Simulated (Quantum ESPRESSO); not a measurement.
**GaAs (F-43m): zone-centre phonons**

Symmetry: F-43m, No. 216, cubic system. The conventional cell has a = 5.610 Å, b = 5.610 Å, c = 5.610 Å, α = 90.00°, β = 90.00°, γ = 90.00°. Nearest to Ga lie 4 As at 2.43 Å. Nearest to As lie 4 Ga at 2.43 Å. Farther neighbours are not listed.

```yaml
method: DFT LDA, scalar-relativistic, plane waves, GBRV ultrasoft pseudopotentials
program: Quantum ESPRESSO 7.5
settings_of_one_run: cutoff 50 Ry, 8×8×8 k-mesh, fixed occupations, response threshold 1.00e-18, field response on, q point (0, 0, 0)
notes: These are harmonic frequencies at zero temperature: anharmonic shifts and linewidths and thermal expansion are left out.
space_group_after_relaxation: F-43m
volume_per_atom: 22.1 Å³
gap_on_the_k_mesh: 1.01 eV
highest_optical_zone_centre_mode_no_lo_to_term: 269.8 cm⁻¹
highest_mode_moved_by_the_lo_to_term: 286.7 cm⁻¹
mean_high_frequency_dielectric_constant: 14.0
largest_born_charge_in_size_third_of_the_trace: 2.07 e
mean_static_dielectric_constant: 15.8
imaginary_optical_modes_at_the_zone_centre_no_q_mesh_in_this_session: none
```

At the LDA level the optical modes of GaAs (F-43m) at the zone centre (no LO-TO term) lie at 270 cm⁻¹. Along the directions run, the highest mode that the macroscopic field moves lies at 287 cm⁻¹.

Measured cost of this study's runs, whether or not they are used above (LDA, GaAs, 2 atoms), on shared hosts:

| program | run | k-mesh | cutoff | hardware | runs | wall time |
| --- | --- | --- | --- | --- | --- | --- |
| Quantum ESPRESSO's pw.x | SCF | 6×6×6 | 50 Ry | 4 MPI ranks of Arm Neoverse V2 | 1 | 5.6 s |
| Quantum ESPRESSO's pw.x | cell relaxation | 8×8×8 | 60 Ry | 4 MPI ranks of Arm Neoverse V2 | 1 | 72 s |
| Quantum ESPRESSO's pw.x | SCF | 8×8×8 | 50 Ry | 4 MPI ranks of Arm Neoverse V2 | 6 | 13 to 29 s each |
| Quantum ESPRESSO's ph.x | phonons by linear response | 8×8×8 | 50 Ry | 4 MPI ranks of Arm Neoverse V2 | 5 | 4.8 to 7 min each |
| Quantum ESPRESSO's dynmat.x | zone-centre modes, IR and Raman | 8×8×8 | 50 Ry | 1 thread of Arm Neoverse V2 | 3 | 0.47 s each |
| Quantum ESPRESSO's dynmat.x | zone-centre modes, IR and Raman (altered settings) | 8×8×8 | 50 Ry | 1 thread of Arm Neoverse V2 | 1 | 0.48 s |

Each time is that of one step. Some steps read the files of earlier runs, which need not all be listed here.

[Host names and launcher messages were left out of these logs when they were recorded.]

[Logs are printed without paths, hosts, clocks, repeated set-up lines and the standing remarks that a program may print on its own settings, such as how far it seeks lower states.]

[Hosts, paths, dates, database ids (printed as entryN), source tags and the programs' standing remarks are cut or masked in the printed files.]
